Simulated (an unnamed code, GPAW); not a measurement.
**Polarisability and absorbance of two-dimensional VSe2 (model structure)**

Aim: how much light one layer of VSe2 (model structure) absorbs, and at which energies. The cell was made here by substitution or stacking, whether or not such a phase is known. The cell is first relaxed with the unnamed code.

Calculated with GPAW 26.7.0; DFT, LDA, plane-wave PAW (GPAW data sets), scalar-relativistic, RPA, optical limit.

## (1) Starting point

The cell holds 3 atoms: 2 Se and 1 V. Its edges and angles: a = 3.425 Å, b = 3.425 Å, c = 30.164 Å, α = 90.0°, β = 90.0°, γ = 120.0°. All S replaced by Se in a single layer of VS2. Vacuum lies along c. The height across the vacuum is the one that the program set for its solve, not the one typed.

## (2) Relaxation

Spectra hang on bond lengths, so the cell is first brought to its minimum.

This step: DFT, LDA, plane-wave PAW, default files, scalar-relativistic, relaxation (unnamed code).

File input.yaml:

```yaml
crystal:
  lattice:
    - [3.4249285174, 0.0, 0.0]
    - [-1.7124642587, 2.9660751022, 0.0]
    - [0.0, 0.0, 18.96166474]
  atoms:
    - { symbol: Se, position: [0.3333333333, 0.6666666667, 0.58390492] }
    - { symbol: Se, position: [0.3333333333, 0.6666666667, 0.41609508] }
    - { symbol: V, position: [0.0, 0.0, 0.5], spin: 2.0 }
  periodic: [true, true, false]
magnetization:
  spin_polarized: true
kpoints:
  mp_grid: { grid: [8, 8, 1] }
scf:
  occupations: { method: fermi_dirac, width: 0.05 }
hamiltonian:
  xc: lda
output:
  forces: true
  stress: true
relax:
  f_tol: 0.02
  max_steps: 50
  cell: {}
```

On the command line:

```sh
> dft run input.yaml --threads 1 --pin off --max-ram 4096MiB --backend cpu --events-out ev --progress --plain --runs-dir out
```

Numbers of over 12 decimals in the logs are rounded to 6 here.

The program printed:

```text
Warning: crystal.periodic: the lattice vector that does not repeat stood 0.000° off the slab's normal, 18.962 Å along it as the deck builds it. The run solves the slab on a vector along the normal, 30.164 Å long, with every atom where it was (on the deck's vector they left 15.78 Å outside them, and the widest stretch free of ions among them is 1.59 Å). A fractional position that the run reports is one of the run's ce [...]
crystal.periodic: the lattice vector that does not repeat stood 0.000° off the slab's normal, 18.962 Å along it as the deck builds it. The run solves the slab on a vector along the normal, 30.164 Å long, with every atom where it was (on the deck's vector they left 15.78 Å outside them, and the widest stretch free of ions among them is 1.59 Å). A fractional position that the run reports is one of the run's cell, which [...]
Engine: dft, aarch64-unknown-linux-gnu
Pseudopotentials: kind: paw
Pseudopotential: Se, paw, valence charge 16, recommended cutoff 420 eV (normal), Se.paw
Pseudopotential: V, paw, valence charge 13, recommended cutoff 420 eV (normal), V.paw
Functional definition: SPW92
  exchange = slater_x
  correlation = pw_c
Crystal: 3 atoms, lattice volume = 306.423 Å³
Basis set: ecut = 420 eV, 5981 PW (Γ)
Bands: 29, of which v1, the nominal top of the filled ones, is band 23 counted from 1 (22 counted from 0)
Symmetry: 12 space group operations
Space group: P-6m2 (ITA 187), of the structure as read, at distance tolerance 6.7e-5 Å
Magnetic group: BNS 187.209 (UNI 1439), of the structure as read, at distance tolerance 6.7e-5 Å
k-points: 10 of 64 (time reversal used)
Non-local potential: Se, projectors of the file, l = 0: 2, l = 1: 2, l = 2: 3, l = 3: 1
Non-local potential: V, projectors of the file, l = 0: 3, l = 1: 2, l = 2: 3, l = 3: 1
PAW form: soft (Blöchl's): semilocal exchange-correlation on the pseudo side does not see the compensation charge
PAW frozen core: Se, regenerated for the run's functional, and the local potential with it (the file was generated under x = pbe(κ = 0.804, μ = 0.219515), c = pbe(β = 0.066725))
PAW frozen core: V, regenerated for the run's functional, and the local potential with it (the file was generated under x = pbe(κ = 0.804, μ = 0.219515), c = pbe(β = 0.066725))
PAW one-centre angular grid: Se, 590 points (default); XC on 64 Gauss nodes
PAW one-centre angular grid: V, 590 points (default); XC on 64 Gauss nodes
Initial density: superposition of atomic densities (neutral atoms: chi_scale 0, normalization atom)
Starting moments: Σ|m| = 2 μB on 1 of 3 sites
Initial wavefunctions: pseudopotential atomic-orbital guess
Functional: x = slater, c = lda
SCF iter   1: F=—  HF=-13629.045255 eV  |F-HF|=—  |Δ(HF+E_count)|=         —  Δρ=1.91e-2 (↑1.91e-2 ↓9.87e-3)  dr2=1.62e0  dr2_m=3.23e-1  M=1.000 μB ∫|m|=1.792 μB  β_m=0.30  ethr=3.10e-3  ⟨swp⟩=15.3  Hψ=3734  notcnv=0
Mixer restart at iter 1: flushing history
preconditioner: auto → Resta (q_TF=auto, 1.982 Å⁻¹)  ε∞=2.0  [insulator: Δε(μ)=0.458 eV  Ē_g=8.606 eV  σ=0.050 eV  W_gap=0.97  n_scr=18 (ndim 8)  ℏωp=8.7 eV  f_vac=0.764  D(μ)=0.02/eV (n_scr^D=0)  ε∞_Penn≈2.0  vacuum switching on, ρ_ref=5.4e-3 e/Å³]
spin=Collinear: Resta preconditioning applied to the charge; magnetization (m = ρ↑ − ρ↓) channel mixes plain (no charge-response kernel on spin).
SCF iter   2: F=—  HF=-13628.422752 eV  |F-HF|=—  |Δ(HF+E_count)|=   6.23e-1  Δρ=8.63e-3 (↑7.42e-3 ↓8.63e-3)  dr2=4.18e-1  dr2_m=1.25e-1  M=1.000 μB ∫|m|=1.797 μB  β_m=0.38  ethr=3.10e-3  ⟨swp⟩=3.1  Hψ=1197  notcnv=0  defer=20
SCF iter   3: F=—  HF=-13628.557564 eV  |F-HF|=—  |Δ(HF+E_count)|=   1.35e-1  Δρ=5.59e-3 (↑5.01e-3 ↓5.59e-3)  dr2=8.21e-2  dr2_m=6.14e-2  M=0.999 μB ∫|m|=1.712 μB  β_m=0.59  ethr=9.30e-4  ⟨swp⟩=3.2  Hψ=1001  notcnv=0  defer=24
SCF iter   4: F=—  HF=-13628.741171 eV  |F-HF|=—  |Δ(HF+E_count)|=         —  Δρ=5.33e-3 (↑4.24e-3 ↓5.33e-3)  dr2=1.72e-2  dr2_m=6.35e-2  M=0.934 μB ∫|m|=1.278 μB  β_m=0.59  ethr=1.82e-4  ⟨swp⟩=3.5  Hψ=1127  notcnv=0  defer=24
SCF iter   5: F=—  HF=-13628.731034 eV  |F-HF|=—  |Δ(HF+E_count)|=   1.01e-2  Δρ=1.84e-3 (↑1.84e-3 ↓1.31e-3)  dr2=2.10e-3  dr2_m=6.48e-3  M=0.937 μB ∫|m|=1.251 μB  β_m=0.72  ethr=3.82e-5  ⟨swp⟩=3.0  Hψ=1075  notcnv=0  defer=24
SCF iter   6: F=—  HF=-13628.732746 eV  |F-HF|=—  |Δ(HF+E_count)|=   1.71e-3  Δρ=6.52e-4 (↑6.52e-4 ↓3.98e-4)  dr2=4.61e-4  dr2_m=7.44e-4  M=0.928 μB ∫|m|=1.220 μB  β_m=0.84  ethr=4.67e-6  ⟨swp⟩=3.0  Hψ=1160  notcnv=0  defer=25
SCF iter   7: F=—  HF=-13628.732825 eV  |F-HF|=—  |Δ(HF+E_count)|=   7.86e-5  Δρ=1.45e-4 (↑1.45e-4 ↓4.28e-5)  dr2=5.30e-5  dr2_m=2.27e-5  M=0.925 μB ∫|m|=1.208 μB  β_m=0.89  ethr=1.03e-6  ⟨swp⟩=2.5  Hψ=892  notcnv=0  defer=25
SCF iter   8: F=—  HF=-13628.732816 eV  |F-HF|=—  |Δ(HF+E_count)|=   8.65e-6  Δρ=1.04e-5 (↑1.04e-5 ↓6.62e-6)  dr2=7.36e-7  dr2_m=7.54e-8  M=0.925 μB ∫|m|=1.207 μB  β_m=0.90  ethr=1.18e-7  ⟨swp⟩=3.1  Hψ=1066  notcnv=0  defer=25
SCF iter   9: F=—  HF=-13628.732816 eV  |F-HF|=—  |Δ(HF+E_count)|=   2.19e-7  Δρ=5.77e-6 (↑3.10e-6 ↓5.77e-6)  dr2=9.30e-8  dr2_m=5.10e-8  M=0.925 μB ∫|m|=1.207 μB  β_m=0.87  ethr=1.64e-9  ⟨swp⟩=3.5  Hψ=1219  notcnv=0  defer=25
SCF iter  10: F=—  HF=-13628.732816 eV  |F-HF|=—  |Δ(HF+E_count)|=   7.76e-9  Δρ=1.56e-6 (↑8.55e-7 ↓1.56e-6)  dr2=1.28e-8  dr2_m=3.30e-9  M=0.924 μB ∫|m|=1.207 μB  β_m=0.81  ethr=2.07e-10  ⟨swp⟩=3.0  Hψ=1171  notcnv=0  defer=25
iter 11 did not close the SCF: its close was put off for the exchange–correlation potential of the local minority spin (scf_convergence_deferred on its scf_iter line)
SCF iter  11: F=-13628.732816 eV  HF=-13628.732816 eV  |F-HF|=5.06e-10  |Δ(HF+E_count)|=  8.17e-10  Δρ=2.29e-7 (↑2.29e-7 ↓2.08e-7)  dr2=7.95e-10  dr2_m=3.21e-11  M=0.925 μB ∫|m|=1.207 μB  β_m=0.79  ethr=2.84e-11  ⟨swp⟩=2.5  Hψ=2152  notcnv=0
iter 12 did not close the SCF: its close was put off for an unfilled level that stood over its bar (scf_convergence_deferred on its scf_iter line)
SCF iter  12: F=-13628.732816 eV  HF=-13628.732816 eV  |F-HF|=1.64e-10  |Δ(HF+E_count)|=  3.46e-11  Δρ=1.42e-7 (↑1.42e-7 ↓1.12e-7)  dr2=2.68e-10  dr2_m=1.72e-12  M=0.924 μB ∫|m|=1.207 μB  β_m=0.79  ethr=1.77e-12  ⟨swp⟩=1.9  Hψ=1895  notcnv=0
iter 13 did not close the SCF: its close was put off for an unfilled level that stood over its bar (scf_convergence_deferred on its scf_iter line)
[...]
SCF iter   2: F=—  HF=-13628.997782 eV  |F-HF|=—  |Δ(HF+E_count)|=   9.35e-4  Δρ=5.14e-4 (↑5.14e-4 ↓3.87e-4)  dr2=1.36e-3  dr2_m=2.70e-4  M=0.683 μB ∫|m|=0.761 μB  β_m=0.46  ethr=1.48e-5  ⟨swp⟩=3.4  Hψ=1298  notcnv=0
SCF iter   3: F=—  HF=-13628.997726 eV  |F-HF|=—  |Δ(HF+E_count)|=   5.56e-5  Δρ=3.34e-4 (↑3.34e-4 ↓2.40e-4)  dr2=1.47e-4  dr2_m=1.54e-4  M=0.680 μB ∫|m|=0.756 μB  β_m=0.61  ethr=3.01e-6  ⟨swp⟩=3.1  Hψ=1005  notcnv=0
SCF iter   4: F=—  HF=-13628.997845 eV  |F-HF|=—  |Δ(HF+E_count)|=   1.19e-4  Δρ=1.02e-4 (↑1.02e-4 ↓1.02e-4)  dr2=1.12e-5  dr2_m=2.16e-5  M=0.677 μB ∫|m|=0.752 μB  β_m=0.78  ethr=3.27e-7  ⟨swp⟩=3.0  Hψ=862  notcnv=0
SCF iter   5: F=—  HF=-13628.997872 eV  |F-HF|=—  |Δ(HF+E_count)|=   2.76e-5  Δρ=4.82e-5 (↑4.82e-5 ↓1.70e-5)  dr2=4.02e-6  dr2_m=2.09e-6  M=0.676 μB ∫|m|=0.749 μB  β_m=0.76  ethr=2.48e-8  ⟨swp⟩=3.1  Hψ=1296  notcnv=0
SCF iter   6: F=—  HF=-13628.997871 eV  |F-HF|=—  |Δ(HF+E_count)|=   1.34e-6  Δρ=5.05e-6 (↑5.05e-6 ↓3.38e-6)  dr2=1.93e-7  dr2_m=2.29e-8  M=0.676 μB ∫|m|=0.748 μB  β_m=0.76  ethr=8.94e-9  ⟨swp⟩=3.0  Hψ=1147  notcnv=0
SCF iter   7: F=-13628.997871 eV  HF=-13628.997871 eV  |F-HF|=2.51e-8  |Δ(HF+E_count)|=   6.34e-8  Δρ=1.54e-6 (↑1.54e-6 ↓1.04e-6)  dr2=1.72e-8  dr2_m=8.45e-10  M=0.676 μB ∫|m|=0.748 μB  ethr=4.30e-10  ⟨swp⟩=3.2  Hψ=2376  notcnv=0
SCF 3 converged in 7 iterations: F = -13628.997871 eV  dr2 = 1.72e-8
relax step   3: F+E_penalty+E_count = -13628.99787090 eV  Δ(F+E_penalty+E_count) = +8.189e-4 eV  max|allowed force component| = 2.360e-1 eV/Å  Δτ_max = 0.0460 Å  P = +0.606 N/m  Ω = 268.117 Å³  energy of the carried Pulay correction = +1.947e-3 eV  fix = [c, alpha, beta]  (7 SCF iters, dr2 threshold 3.00e-7 eV, rejected (line search))
[...]
relax step   4: F+E_penalty+E_count = -13629.00677660 eV  Δ(F+E_penalty+E_count) = -8.087e-3 eV  max|allowed force component| = 8.258e-3 eV/Å  Δτ_max = 0.0182 Å  P = -0.080 N/m  Ω = 273.360 Å³  energy of the carried Pulay correction = +1.665e-3 eV  fix = [c, alpha, beta]  reactions: c +0.000 N/m  (10 SCF iters, accepted)
[...]
relax step   5: F+E_penalty+E_count = -13629.00684816 eV  Δ(F+E_penalty+E_count) = -7.156e-5 eV  max|allowed force component| = 1.089e-3 eV/Å  Δτ_max = 0.0014 Å  P = +0.004 N/m  Ω = 272.917 Å³  energy of the carried Pulay correction = +1.689e-3 eV  fix = [c, alpha, beta]  reactions: c +0.000 N/m  (6 SCF iters, dr2 threshold 9.16e-9 eV, accepted)
Initial wavefunctions: pseudopotential atomic-orbital guess (no wavefunctions were taken with the density)
iter 1 solved again at ethr=1.96e-7 eV; its pass at ethr=3.10e-3 eV (dr2=8.83e-5 eV) is discarded
SCF iter   1: F=—  HF=-13629.005561 eV  |F-HF|=—  |Δ(HF+E_count)|=         —  Δρ=2.63e-5 (↑2.63e-5 ↓2.61e-5)  dr2=3.44e-6  dr2_m=1.07e-8  M=0.669 μB ∫|m|=0.745 μB  β_m=0.65  ethr=1.96e-7  ⟨swp⟩=6.2  Hψ=5932  notcnv=0
preconditioner: auto → LDOS  [metal: Δε(μ)=0.104 eV  Ē_g=8.526 eV  σ=0.050 eV  W_gap=0.39  n_scr=14 (ndim 8)  ℏωp=9.3 eV  f_vac=0.769  D(μ)=1.63/eV (n_scr^D=8)]
spin=Collinear: LDOS preconditioning applied to the charge; magnetization (m = ρ↑ − ρ↓) channel mixes plain (no charge-response kernel on spin).
SCF iter   2: F=—  HF=-13629.005554 eV  |F-HF|=—  |Δ(HF+E_count)|=   6.80e-6  Δρ=1.02e-5 (↑9.86e-6 ↓1.02e-5)  dr2=5.80e-7  dr2_m=1.24e-9  M=0.669 μB ∫|m|=0.745 μB  β_m=0.50  ethr=7.65e-9  ⟨swp⟩=2.7  Hψ=1063  notcnv=0
SCF iter   3: F=—  HF=-13629.005554 eV  |F-HF|=—  |Δ(HF+E_count)|=   1.80e-7  Δρ=4.49e-6 (↑4.39e-6 ↓4.49e-6)  dr2=6.93e-8  dr2_m=2.13e-10  M=0.669 μB ∫|m|=0.745 μB  β_m=0.57  ethr=1.29e-9  ⟨swp⟩=3.2  Hψ=1214  notcnv=0
SCF iter   4: F=—  HF=-13629.005555 eV  |F-HF|=—  |Δ(HF+E_count)|=   3.68e-7  Δρ=1.08e-6 (↑1.08e-6 ↓1.08e-6)  dr2=4.08e-9  dr2_m=3.52e-11  M=0.669 μB ∫|m|=0.745 μB  β_m=0.69  ethr=1.54e-10  ⟨swp⟩=1.9  Hψ=721  notcnv=0
SCF iter   5: F=—  HF=-13629.005555 eV  |F-HF|=—  |Δ(HF+E_count)|=   1.18e-7  Δρ=1.81e-7 (↑1.81e-7 ↓1.68e-7)  dr2=1.76e-10  dr2_m=5.01e-12  M=0.669 μB ∫|m|=0.745 μB  β_m=0.78  ethr=9.06e-12  ⟨swp⟩=3.4  Hψ=1093  notcnv=0
SCF iter   6: F=—  HF=-13629.005555 eV  |F-HF|=—  |Δ(HF+E_count)|=   4.70e-9  Δρ=1.01e-7 (↑1.01e-7 ↓5.53e-8)  dr2=6.33e-11  dr2_m=2.73e-12  M=0.669 μB ∫|m|=0.745 μB  β_m=0.67  ethr=1.00e-12  ⟨swp⟩=3.4  Hψ=1162  notcnv=0
SCF iter   7: F=—  HF=-13629.005555 eV  |F-HF|=—  |Δ(HF+E_count)|=  3.09e-11  Δρ=1.71e-8 (↑1.71e-8 ↓1.48e-8)  dr2=3.68e-12  dr2_m=7.70e-14  M=0.669 μB ∫|m|=0.745 μB  β_m=0.71  ethr=1.00e-12  ⟨swp⟩=1.7  Hψ=660  notcnv=0
SCF iter   8: F=-13629.005555 eV  HF=-13629.005555 eV  |F-HF|=1.86e-10  |Δ(HF+E_count)|=  1.27e-11  Δρ=1.64e-8 (↑1.39e-8 ↓1.64e-8)  dr2=3.84e-12  dr2_m=1.30e-14  M=0.669 μB ∫|m|=0.745 μB  ethr=1.00e-12  ⟨swp⟩=7.0  Hψ=2954  notcnv=0
SCF 6 converged in 8 iterations: F = -13629.005555 eV  dr2 = 3.84e-12
relax step   6: F+E_penalty+E_count = -13629.00555483 eV  Δ(F+E_penalty+E_count) = +1.293e-3 eV  max|allowed force component| = 1.274e-3 eV/Å  Δτ_max = 0.0000 Å  P = -0.006 N/m  Ω = 272.917 Å³  fix = [c, alpha, beta]  reactions: c +0.000 N/m  stress off target by 6.24e-3 N/m on what of the cell is left free  SCF on the basis re-selected at this cell (its energy is not comparable with the rows above)  (8 SCF iters)
basis re-selected at this cell: Δ(F+E_penalty+E_count) = +1.293e-3 eV, ΔP = -0.010 N/m vs the last step (what re-selecting the basis moved, of the pressure what is left beyond the Pulay correction that the steps carried, after the strain that the cell walked since its last selection, with what the two solves' SCF thresholds leave and, on support functions, any second-order correction that the steps lacked; it is no m [...]
SCF converged after 8 iterations
Magnetization: 0.6688 μB (22.8344 up, 22.1656 down)
Absolute magnetization: 0.7443 μB (∫|ρ↑−ρ↓|, with the PAW one-centre terms)
Spin contamination: 0.0081 ħ² per cell (⟨S²⟩ above its minimum at these occupations)
Per-site moments (μB) at R_I (Å): [(-0.0092119, 1.008553), (-0.0092119, 1.008553), (0.553559, 1.008553)]
Free energy (F): -13629.005555 eV
Harris-Foulkes:  -13629.005555 eV  (|F-HF|=1.86e-10)
Internal energy: -13628.990935 eV  (E = F + TS)
E sigma→0 (E₀):  -13628.998245 eV
Entropy (-TS):   -0.014620 eV (-4.873 meV/atom)
Fermi energy:    -5.679306 eV
--- Per-component energies (eV) ---
  E_band       = -1639.436862
  E_kinetic    = 577.820589
  E_local      = -125328.016625  (includes V_loc(G=0)·N_el)
  E_nonlocal   = -1219.015643
  E_hartree    = 62232.690799
  E_xc         = -338.135473
  E_vxc        = -363.934037  (∫ρ·V_xc dr)
  E_paw        = -4715.584695  (= ΣΔE_a)
  E_vpaw       = 228.328476  (= ΣTr[D̂ρ^β])
  E_aug_tail   = -0.000969  (compensation charges beyond the density's cutoff)
  E_ewald      = 55156.470208
  E_core_change = 4.780874  (= ΣΔE_core)
  E_smearing   = -0.014620  (= −TS)
  E_closure    = 0.000000  (closes the sum)
  Σ components = -13629.005555   (vs F -13629.005555, Δ=0.00e0)
--- Forces (eV/Å), atoms counted from 1 ---
  atom   1  Se    -0.00000000     0.00000000     0.00127427
  atom   2  Se     0.00000000     0.00000000    -0.00127427
  atom   3  V     -0.00000000    -0.00000000     0.00000000
  max |Σ_I F_I| component: 7.40e-17 eV/Å
--- 2D stress c σ (N/m, compression-positive) ---
       -0.006237       0.000000       0.000000
       -0.000000      -0.006237       0.000000
        0.000000       0.000000       0.000000
  P = ½ c Tr σ = -0.0062 N/m
--- Relaxed structure (5 steps of the walk, 4 accepted, 1 SCFs on fresh bases) ---
  F+E_penalty+E_count = -13629.00555483 eV   max|allowed force component| = 1.274e-3 eV/Å   (the final SCF, on the basis selected at the relaxed cell)
  cell:  # Å, volume = 272.9169 Å³
    - [3.232258, 0, 0.0]
    - [-1.616129, 2.799218, 0.0]
    - [0.0, 0.0, 30.163908]
  atoms:
    - { symbol: Se, position: [0.333333, 0.666667, 0.366681] }
    - { symbol: Se, position: [0.333333, 0.666667, 0.261940] }
    - { symbol: V, position: [0, -2.878355989888597e-17, 0.314310] }
```

Run time: 83 s. Hardware: 1 thread of Arm Neoverse V2, shared host; peak memory 0.58 GiB.

With the open boundary the program solves in a cell lengthened to 30.2 Å along the normal; volumes below are of that cell.

Step by step:

| step | energy less that of the first step (eV) | largest force component (eV/Å) | volume (Å³) |
| --- | --- | --- | --- |
| 1 | 0.0000 | 0.8227 | 306.42 |
| 2 | -0.2659 | 0.1324 | 278.40 |
| 3 | -0.2651 | 0.2360 | 268.12 |
| 4 | -0.2740 | 0.0083 | 273.36 |
| 5 | -0.2740 | 0.0011 | 272.92 |
| 6* | -0.2727 | 0.0013 | 272.92 |

Relaxation steps marked * repeat the geometry before them on a plane-wave basis chosen anew for their cell, so energy and pressure can jump there. Relaxation step 3 was tried and not accepted.

Forces are held to the 12 operations that the run works with; a distortion that breaks them can't arise in this run.

| cell as run | before | after | change |
| --- | --- | --- | --- |
| a (Å) | 3.425 | 3.232 | -5.6 % |
| b (Å) | 3.425 | 3.232 | -5.6 % |

The atoms that moved most (Å, along periodic axes as changes of fractional coordinates times the final cell, across vacuum about the mean position):

| atom | dx | dy | dz | length |
| --- | --- | --- | --- | --- |
| Se2 | 0.000 | 0.000 | 0.011 | 0.011 |
| Se1 | 0.000 | 0.000 | -0.011 | 0.011 |

The relaxed structure:

```xyz
3
Lattice="3.2323 0.0000 0.0000 -1.6161 2.7992 0.0000 0.0000 0.0000 30.1639" Properties=species:S:1:pos:R:3
Se    0.0000    1.8661   11.0605
Se    0.0000    1.8661    7.9011
V     0.0000    0.0000    9.4808
```

The relaxation ends with a largest force component of 0.0013 eV/Å.

(Continued in part 2 of 2.)

[Machine, clock and banner lines and Python warnings are left out of the logs.]

[Logs are printed without paths, hosts, clocks, repeated set-up lines and the standing remarks that a program may print on its own settings, such as how far it seeks lower states.]

[Hosts, paths, dates, database ids (printed as entryN), source tags and the programs' standing remarks are cut or masked in the printed files.]
